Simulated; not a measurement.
## Glassy CaAl2Si6O16 (125 atoms): a reference run and its variants

Density of this cell: 2.71 g/cm³. The cell holds 125 atoms: 10 Al, 5 Ca, 80 O and 30 Si. Cell: a = 11.674 Å, b = 11.674 Å, c = 11.674 Å, α = 90.0°, β = 90.0°, γ = 90.0°. 125 atoms (10 Al, 5 Ca, 80 O, 30 Si) placed at random at 2.61 g/cm³, melted at 4500 K for 20 ps at fixed volume with the Morse and Coulomb pair potential with partial charges (Pedone, Malavasi, Menziani, Cormack and Segre, J. Phys. Chem. B 110, 11780 (2006)). Quenched from 4500 K to 300 K at 20 K/ps and fixed volume, held 20 ps at zero pressure.

Geometry: as built.

Reference run: Kohn-Sham DFT, PBE, PAW (set soft_2), plane waves, cutoff 420 eV, Γ point, fermi-dirac smearing of 0.025 eV.

```
r.m.s. force component                           : 1.302 eV/Å
pressure                                         : 6.45 GPa
gap (highest filled to lowest empty level) : 3.388 eV
SCF cycles                                       : 9
time                                             : 15 s on 4 threads of Intel Xeon 6975P-C (Granite Rapids), shared host
```

**Question.** The same geometry is run again with each of these changes. How far do the results move, and how long does each run take?
- cutoff 250 eV
- functional BLYP
- support functions medium
- k-mesh 2×2×2
- cutoff 350 eV
- functional RPBE

Differences are against the plane-wave reference (Kohn-Sham DFT, PBE, PAW (set soft_2), plane waves), whose r.m.s. force component is 1.30 eV/Å. Energies are set beside the reference only for runs with its functional, potentials and electron count. The program adds a Pulay correction for the finite basis to its stress, so pressure follows the cutoff otherwise than in a code without one. Times are for 4 threads of Intel Xeon 6975P-C (Granite Rapids), shared host. The reference's time includes ELF and grids, which some other runs skip.

| run | Δ force, r.m.s. (meV/Å) | share of r.m.s. force (%) | Δ energy (meV/atom) | Δ pressure (GPa) | Δ gap (eV) | cycles | time | host memory (GiB) |
| --- | --- | --- | --- | --- | --- | --- | --- | --- |
| reference | - | - | - | - | - | 9 | 15 s | 2.3 |
| cutoff 250 eV | 141 | 10.8 | 1233 | 2.35 | -0.149 | 11 | 8.5 s | 1.3 |
| functional BLYP | 35.5 | 2.73 | - | 1.67 | 0.0711 | 10 | 14 s | 2.3 |
| support functions medium | 0.753 | 0.0579 | -4.81 | 0.0072 | 6.0e-4 | 14 | 2 min | 4.4 |
| k-mesh 2×2×2 | 1.54 | 0.119 | -0.345 | 0.0031 | -0.0012 | 9 | 2.2 min | 5.9 |
| cutoff 350 eV | 8.47 | 0.651 | 54.9 | -0.0776 | -0.009 | 10 | 12 s | 1.9 |
| functional RPBE | 56.4 | 4.33 | - | 3.48 | 0.158 | 10 | 15 s | 2.3 |

Among the changes of functional, dispersion, potentials or spin set against this reference, functional RPBE moves the forces most, by 56 meV/Å r.m.s. (4.3 %). Among numerical settings the force difference runs from 0.75 meV/Å (support functions medium) to 141 meV/Å (cutoff 250 eV). At 125 atoms the run with support functions medium takes roughly 8.1 times the time of plane waves (whose run also made extra analyses, so the like-for-like ratio is larger), in 14 SCF cycles against 9. In energy the support functions at preset levels lie below plane waves at 420 eV. Their grid holds more waves than that cutoff, so part of the difference is likely the reference's own basis error. 

[Logs are printed without paths, hosts, clocks, repeated set-up lines and the standing remarks that a program may print on its own settings, such as how far it seeks lower states.]

[Hosts, paths, dates, database ids (printed as entryN), source tags and the programs' standing remarks are cut or masked in the printed files.]
